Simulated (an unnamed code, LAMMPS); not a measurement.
# 47In2O3-53ZnO (mol %) with crystalline order left by the classical run (65 atoms): support functions against a reference

Aim: test how closely localised support functions follow the reference on 47In2O3-53ZnO (mol %) with crystalline order left by the classical run (65 atoms), and at what cost. A setting counts as converged where the r.m.s. difference of forces stays under 1 % of the r.m.s. force.

Main program and level: unnamed code; Kohn-Sham DFT, PBE, PAW (set soft_2), plane waves.

Report form: the programs' logs are mostly left out.

## Step 1: The structure

The cell holds 65 atoms: 18 In, 10 Zn and 37 O. Cell: a = 9.453 Å, b = 9.453 Å, c = 9.453 Å, α = 90.0°, β = 90.0°, γ = 90.0°. 65 atoms (18 Sc, 10 Zn, 37 O) placed at random at 4.13 g/cm³, melted at 5000 K for 10 ps at fixed volume with the Morse and Coulomb pair potential with partial charges (Pedone, Malavasi, Menziani, Cormack and Segre, J. Phys. Chem. B 110, 11780 (2006)). Quenched from 5000 K to 300 K at 300 K/ps and fixed volume, held 10 ps at zero pressure, then minimised at fixed cell. Then Sc was replaced by In and the cell scaled by 1.027 (the potential has no terms for the new elements, so the cell is a start for a DFT relaxation).

What the set-up can't give: The quench rate of 300 K/ps is orders of magnitude faster than experiment, which tends to freeze in extra defects. The network of bonds at the start is that of the classical potential that made the cell, and needn't be the one that DFT or experiment would give.

## Step 2: The classical run that made the cell

A classical potential supplies the starting structure, since it reaches far longer times than DFT.

This step: classical MD, Morse and Coulomb pair potential with partial charges (Pedone, Malavasi, Menziani, Cormack and Segre, J. Phys. Chem. B 110, 11780 (2006)) (LAMMPS 22 Jul 2025 - Update 4).

Input file in.lmp:

```
# melt-quench of Sc18Zn10O37
units metal
atom_style charge
boundary p p p
region box block 0 9.3798 0 9.3798 0 9.3798
create_box 3 box
mass 1 44.9559   # Sc
mass 2 65.3800   # Zn
mass 3 15.9990   # O
create_atoms 1 random 18 57950 NULL overlap 1.5 maxtry 2000
create_atoms 2 random 10 57957 NULL overlap 1.5 maxtry 2000
create_atoms 3 random 37 57964 NULL overlap 1.5 maxtry 2000
pair_style hybrid/overlay pedone 5.5 coul/long 8.0
pair_coeff * * coul/long
pair_coeff 1 3 pedone 0.000333 3.144445 3.200000 2.6   # Sc-O
pair_coeff 2 3 pedone 0.001221 3.150679 2.851850 1   # Zn-O
pair_coeff 3 3 pedone 0.042395 1.379316 3.618701 22   # O-O
set type 1 charge 1.8
set type 2 charge 1.2
set type 3 charge -1.2
kspace_style pppm 1.0e-4
neigh_modify delay 0 every 1 check yes
thermo_style custom step time temp pe press density
thermo_modify norm yes
timestep 0.002
thermo 100
min_style cg
minimize 1e-4 1e-4 200 2000
reset_timestep 0
velocity all create 5000 57951 mom yes dist gaussian
fix lim all nve/limit 0.05
fix lan all langevin 5000 5000 0.2 57952 zero yes
thermo 500
run 1000 post no
# [... 10 lines left out ...]
thermo 1666
fix md all npt temp 300 300 0.2 iso 0 0 2
run 5000 post no
unfix md
thermo 100
min_style cg
minimize 0 1e-3 2000 20000
write_dump all custom glass.dump id type xs ys zs modify sort id
```

The run is started by

```bash
$ lmp -in in.lmp -log none -nocite
```

## Step 3: Plane-wave single point

The first run uses the default basis; a harder plane-wave run follows as the reference for the support functions.

Input file input.yaml:

```yaml
crystal:
  lattice:
    - [9.45289, 0.0, 0.0]
    - [0.0, 9.45289, 0.0]
    - [0.0, 0.0, 9.45289]
  atoms:
    - { symbol: In, position: [0.78391, 0.54614, 0.33175] }
    - { symbol: In, position: [0.05325, 0.08651, 0.19287] }
    - { symbol: In, position: [0.28387, 0.56856, 0.9506] }
    - { symbol: In, position: [0.26135, 0.91372, 0.47244] }
    - { symbol: In, position: [0.60196, 0.89424, 0.44711] }
    - { symbol: In, position: [0.9325, 0.55627, 0.96973] }
    - { symbol: In, position: [0.75466, 0.05746, 0.69236] }
    - { symbol: In, position: [0.93802, 0.87662, 0.45761] }
[... 53 atom lines left out ...]
    - { symbol: O, position: [0.26917, 0.89646, 0.23502] }
    - { symbol: O, position: [0.77749, 0.71716, 0.97412] }
    - { symbol: O, position: [0.27572, 0.87545, 0.69392] }
    - { symbol: O, position: [0.27498, 0.56322, 0.71787] }
kpoints:
  mp_grid: { grid: [2, 2, 2] }
hamiltonian:
  xc: pbe
scf:
  occupations: { method: fermi_dirac, width: 0.05 }
output:
  forces: true
  stress: true
  populations: true
  dos:
    method: { smearing: { sigma: 0.08 } }
    de: 0.1
    projected: { site_lists: { In: [In], O: [O], Zn: [Zn] } }
  eigenvalues: true
  write_density: true
  write_potential: true
  volumetric_format: npy
```

The run is started by

```bash
$ dft run input.yaml --threads 4 --pin off --max-ram 8192MiB --backend cpu --events-out ev --progress --plain --runs-dir out
```

The job ended after 3.4 min (4 threads of Arm Neoverse N1, shared host; peak memory 6 GiB).

Numbers from this run:

| Property | Result |
| --- | --- |
| free energy | -154942.2013 eV |
| free energy per atom | -2383.7262 eV/atom |
| SCF cycles | 10 |
| pressure | 3.255 GPa |
| r.m.s. force component | 0.3421 eV/Å |
| longest force | 1.174 eV/Å |
| Fermi energy | 8.485 eV |
| spacing of highest filled and lowest empty level | 0.3986 eV |
| levels partly filled by over 2 per cent | 1 |
| spilling of the projection | 0.004833 |

The r.m.s. force component of 0.34 eV/Å sets the scale for the differences below.

## Step 4: Plane waves at 750 eV (750 eV)

The grid of the support functions holds more waves than the default cutoff, so they are judged against a harder plane-wave run.

input.yaml, the sections that differ from step 3:

```yaml
output:
  forces: true
  eigenvalues: true
basis:
  ecutwfc: "750 eV"
# crystal, kpoints, hamiltonian, scf: as in step 3
```

Elapsed: 5.1 min, on 4 threads; peak memory 5.7 GiB; 20 min of CPU time.

The program notes that it cut back its work space to fit the memory limit.

Forces differ from the reference by 1.4 meV/Å r.m.s., 0.40 % of their size, within a tolerance of 1 %; the energy by -5.3 meV/atom. It took 5.1 min and 10 cycles; the reference's time can't be set against it, since the two runs asked for unlike analyses.

## Step 5: Support functions medium

The cell is solved in localised support functions. The level medium gives here a grid of 54×54×54 points and a radius of 3.63 Å. Besides, the program derives a nominal cutoff of 464 eV for this run, against the reference's 750.

This step: Kohn-Sham DFT, PBE, PAW (set soft_2), localised support functions (medium) (unnamed code).

input.yaml, the sections that differ from step 4:

```yaml
scf:
  occupations: { method: fermi_dirac, width: 0.05 }
  eigensolver: { kind: { support_functions: { accuracy: medium } } }
  max_iter: 150
output:
  forces: true
# crystal, kpoints, hamiltonian: as in step 4
# basis: removed
```

The job ended after 3.9 min (4 threads; peak memory 2.9 GiB; 14 min of CPU time).

The program notes that the band table was not solved further than the SCF left it and it switched symmetry off.

Keys that differ from the reference: basis.ecutwfc removed, support_functions.accuracy = "medium" and scf.max_iter = 150.

Forces differ from the reference by 0.43 meV/Å r.m.s., 0.13 % of their size, well within a tolerance of 1 %; the energy by -0.70 meV/atom. It took 0.77 times the reference's time (shared host, so rough).

## Step 6: Support functions low

The level low is asked for. Here it resolves to the same grid and radius as in the run with support functions medium, so the basis is not new. Besides, the program derives a nominal cutoff of 420 eV for this run, against the reference's 750.

This step: Kohn-Sham DFT, PBE, PAW (set soft_2), localised support functions (low) (unnamed code).

input.yaml, the sections that differ from step 5:

```yaml
scf:
  occupations: { method: fermi_dirac, width: 0.05 }
  eigensolver: { kind: { support_functions: { accuracy: low } } }
  max_iter: 150
# crystal, kpoints, hamiltonian, output: as in step 5
```

Run time: 3.6 min. Hardware: 4 threads; peak memory 3 GiB.

Keys that differ from the reference: basis.ecutwfc removed, support_functions.accuracy = "low" and scf.max_iter = 150.

Forces differ from the reference by 0.52 meV/Å r.m.s., 0.15 % of their size, well within a tolerance of 1 %; the energy by -0.70 meV/atom. It took 0.71 times the reference's time (shared host, so rough).

## Step 7: Support functions medium, spacing 0.33 Å (grid laid 0.315 Å)

The grid spacing sets how fine a wave the support functions can hold. The typed value is an upper bound: the grid laid has 30×30×30 points, 0.315 Å apart at most. Besides, the program derives a nominal cutoff of 464 eV for this run, against the reference's 750.

This step: Kohn-Sham DFT, PBE, PAW (set soft_2), localised support functions (medium) (unnamed code).

input.yaml, the sections that differ from step 6:

```yaml
scf:
  occupations: { method: fermi_dirac, width: 0.05 }
  eigensolver: { kind: { support_functions: { accuracy: medium, spacing: 0.33 } } }
  max_iter: 150
# crystal, kpoints, hamiltonian, output: as in step 6
```

Wall time 2.4 min (4 threads); peak memory 1.8 GiB; 8.1 min of CPU time.

The program notes that the forces don't sum to zero within tolerance and the grid leaves an egg-box force.

Forces differ from the reference by 53 meV/Å r.m.s., 15 % of their size, far over a tolerance of 1 %; the energy by +32 meV/atom and the level spacing by -0.023 eV. It took 0.48 times the reference's time (shared host, so rough). The setting is coarser than the default on purpose.

## Step 8: Support functions medium, spacing 0.275 Å (grid laid 0.263 Å)

The grid spacing sets how fine a wave the support functions can hold. The typed value is an upper bound: the grid laid has 36×36×36 points, 0.263 Å apart at most. Besides, the program derives a nominal cutoff of 464 eV for this run, against the reference's 750.

input.yaml, the sections that differ from step 7:

```yaml
scf:
  occupations: { method: fermi_dirac, width: 0.05 }
  eigensolver: { kind: { support_functions: { accuracy: medium, spacing: 0.275 } } }
  max_iter: 150
# crystal, kpoints, hamiltonian, output: as in step 7
```

The job ended after 2.9 min (4 threads; peak memory 2 GiB; 9.8 min of CPU time).

Forces differ from the reference by 16 meV/Å r.m.s., 4.6 % of their size, over a tolerance of 1 %; the energy by -6.4 meV/atom. It took 0.56 times the reference's time (shared host, so rough). The setting is coarser than the default on purpose.

## Step 9: Support functions medium, spacing 0.238 Å (grid laid 0.197 Å)

The grid spacing sets how fine a wave the support functions can hold. The typed value is an upper bound: the grid laid has 48×48×48 points, 0.197 Å apart at most. Besides, the program derives a nominal cutoff of 464 eV for this run, against the reference's 750.

input.yaml, the sections that differ from step 8:

```yaml
scf:
  occupations: { method: fermi_dirac, width: 0.05 }
  eigensolver: { kind: { support_functions: { accuracy: medium, spacing: 0.238 } } }
  max_iter: 150
# crystal, kpoints, hamiltonian, output: as in step 8
```

It took 3.4 min on 4 threads; peak memory 2.6 GiB.

Forces differ from the reference by 0.53 meV/Å r.m.s., 0.15 % of their size, well within a tolerance of 1 %; the energy by -0.73 meV/atom. It took 0.67 times the reference's time (shared host, so rough). The setting is coarser than the default on purpose.

## Step 10: All settings compared

Each row is set against the plane-wave reference (Kohn-Sham DFT, PBE, PAW (set soft_2), plane waves; r.m.s. force component 0.342 eV/Å). Energies are set beside the reference only for runs with its functional, potentials and electron count. Times are for 4 threads of Arm Neoverse N1, shared host. The reference's time includes the DOS, the stress and grids, which some other runs skip.

| run | Δ force, r.m.s. (meV/Å) | share of r.m.s. force (%) | Δ energy (meV/atom) | Δ gap (eV) | cycles | time | host memory (GiB) |
| --- | --- | --- | --- | --- | --- | --- | --- |
| reference | - | - | - | - | 10 | 3.4 min | 6.0 |
| plane waves at 750 eV (750 eV) | 1.36 | 0.398 | -5.27 | 0.0017 | 10 | 5.1 min | 5.7 |

## Step 11: What each setting buys

Each row is set against the run with plane waves at 750 eV (Kohn-Sham DFT, PBE, PAW (set soft_2), plane waves; r.m.s. force component 0.342 eV/Å). Energies are set beside the reference only for runs with its functional, potentials and electron count. Times are for 4 threads of Arm Neoverse N1, shared host.

| run | Δ force, r.m.s. (meV/Å) | share of r.m.s. force (%) | Δ energy (meV/atom) | Δ gap (eV) | cycles | time | host memory (GiB) |
| --- | --- | --- | --- | --- | --- | --- | --- |
| reference | - | - | - | - | 10 | 5.1 min | 5.7 |
| support functions medium | 0.434 | 0.127 | -0.705 | 4.0e-4 | 16 | 3.9 min | 2.9 |
| support functions low | 0.524 | 0.153 | -0.702 | 4.0e-4 | 13 | 3.6 min | 3.0 |
| support functions medium, spacing 0.33 Å (grid laid 0.315 Å) | 52.9 | 15.5 | 32.2 | -0.0232 | 15 | 2.4 min | 1.8 |
| support functions medium, spacing 0.275 Å (grid laid 0.263 Å) | 15.9 | 4.64 | -6.43 | 3.0e-4 | 16 | 2.9 min | 2.0 |
| support functions medium, spacing 0.238 Å (grid laid 0.197 Å) | 0.529 | 0.155 | -0.729 | 4.0e-4 | 15 | 3.4 min | 2.6 |

## Step 12: The first run in detail

The first run, on the default basis, asked for the full analyses, so its electronic structure is set out here.

Neighbours are counted within 2.58 Å (O-In), 2.50 Å (O-Zn).

Length of the force by element and coordination:

```csv
element,coordination,atoms,mean length of the force (eV/Å),spread,least,most
In,all,18,0.493,0.255,0.0867,1.07
In,4,3,0.397,0.181,0.150,0.577
In,5,2,0.678,0.119,0.560,0.797
In,6,13,0.487,0.270,0.0867,1.07
O,all,37,0.607,0.209,0.130,1.17
O,3,6,0.563,0.131,0.332,0.764
O,4,24,0.606,0.237,0.130,1.17
O,5,7,0.647,0.145,0.474,0.968
Zn,all,10,0.403,0.199,0.129,0.755
Zn,4,1,0.688,0,0.688,0.688
Zn,5,9,0.372,0.185,0.129,0.755
```

Löwdin charges by element and coordination (they lack the spilled electrons, 0.043 e an atom on average):

```
element  coordination  atoms  mean charge (e)  spread   least    most
     In           all     18             1.10  0.0402    1.02    1.18
     In             4      3             1.16  0.0216    1.13    1.18
     In             5      2             1.10   0.004    1.10    1.11
     In             6     13             1.08  0.0326    1.02    1.14
      O           all     37           -0.856  0.0788   -1.05  -0.741
      O             3      6           -0.822  0.0457  -0.886  -0.766
      O             4     24           -0.861  0.0904   -1.05  -0.741
      O             5      7           -0.865  0.0433  -0.926  -0.807
     Zn           all     10             1.47  0.0165    1.43    1.49
     Zn             4      1             1.49       0    1.49    1.49
     Zn             5      9             1.47  0.0154    1.43    1.49
```

States in the cell by windows of 1 eV, zero at the Fermi level; the larger projections on atomic orbitals stand beside the total:

```
from (eV)  to (eV)  total   O p  Zn d  In p   O s  In d
      -18      -17   52.3   0.1   0.3   5.5  40.3   4.3
      -17      -16    9.0   0.0   0.1   0.8   7.0   0.8
      -16      -14    0.0   0.0   0.0   0.0   0.0   0.0
      -14      -13   76.5   1.8   0.0   0.2   0.5  73.8
      -13      -12   97.9   1.5   0.1   0.6   3.5  92.0
      -12      -11    5.6   0.1   0.0   0.1   0.9   4.5
      -11       -7    0.0   0.0   0.0   0.0   0.0   0.0
       -7       -6   19.7   8.5   6.6   0.6   0.3   0.2
       -6       -5   74.3  17.4  49.9   1.7   0.7   0.4
       -5       -4   57.3  17.9  31.5   2.5   0.9   0.4
       -4       -3   38.1  26.1   4.6   3.5   0.9   0.4
       -3       -2   47.4  38.9   2.6   3.0   0.6   0.6
       -2       -1   56.7  50.4   2.4   1.4   0.4   1.0
       -1        0   28.5  25.6   1.7   0.3   0.1   0.4
        0        1    0.2   0.0   0.0   0.0   0.1   0.0
        1        2    1.5   0.5   0.0   0.1   0.3   0.0
        2        3    4.2   1.4   0.0   0.6   0.7   0.0
        3        4    9.5   2.9   0.0   1.5   1.1   0.0
        4        5   17.3   4.3   0.0   3.2   1.4   0.0
```

The curve was stored every 0.10 eV, coarse against its broadening of 0.08 eV, so these counts are rough.

Between -19 and -18 eV lie 13 more states.

The levels nearest the highest filled one (over half full), pooled over k-points and spins:

| level less the highest filled one (eV) | occupation |
| --- | --- |
| -0.0355 | 1.99 |
| -0.0352 | 1.99 |
| -0.0294 | 1.99 |
| -0.0273 | 1.99 |
| -0.0223 | 1.99 |
| 0 | 1.98 |
| 0.399 | 0.082 |
| 1.70 | 0 |
| 1.71 | 0 |
| 1.77 | 0 |
| 1.81 | 0 |
| 1.82 | 0 |

Electrostatic potential energy in the ab plane at fractional z = 0.960, with atoms of In and Zn and O within 0.2 Å of it. With pseudopotentials it is smooth inside the atoms' cores, unlike the true potential.

Ten even steps from '0' (-34 eV) to '9' (13 eV), each cell a mean:
```
999999999999876789878999999
998899999999865789988899999
988899999999877889998899999
999999999999999999999999999
998799999999899999999899999
972049999984249999973159999
950018999971028999950018999
973148766885358877872148878
788887311478887422578786324
379984100158984100158873000
278984000158983000158862000
478986211378985200268873000
774258755774368645787787545
950017989950028888851058888
961028999972038999930039999
997689999998788888962269999
999998778999985336899888889
999984224799962003799853358
999962001699952002798620026
999972002699974235899620026
976886335864588778999852258
610289888820169999999987789
500189999830179999646999999
843699999986788999535999999
```
Columns run along a (9.5 Å; values clipped at the 3rd and 97th percentile), rows up along b (9.5 Å). Atoms in or near the plane, at fractional coordinates: In at (0.28, 0.57), In at (0.93, 0.56), In at (0.61, 0.56), Zn at (0.25, 0.20), Zn at (0.88, 0.20), Zn at (0.58, 0.24), O at (0.42, 0.08), O at (0.77, 0.39), O at (0.11, 0.72), O at (0.11, 0.41), O at (0.07, 0.07), O at (0.78, 0.72).

(Continued in part 2 of 2.)

[Logs are printed without paths, hosts, clocks, repeated set-up lines and the standing remarks that a program may print on its own settings, such as how far it seeks lower states.]

[Hosts, paths, dates, database ids (printed as entryN), source tags and the programs' standing remarks are cut or masked in the printed files.]
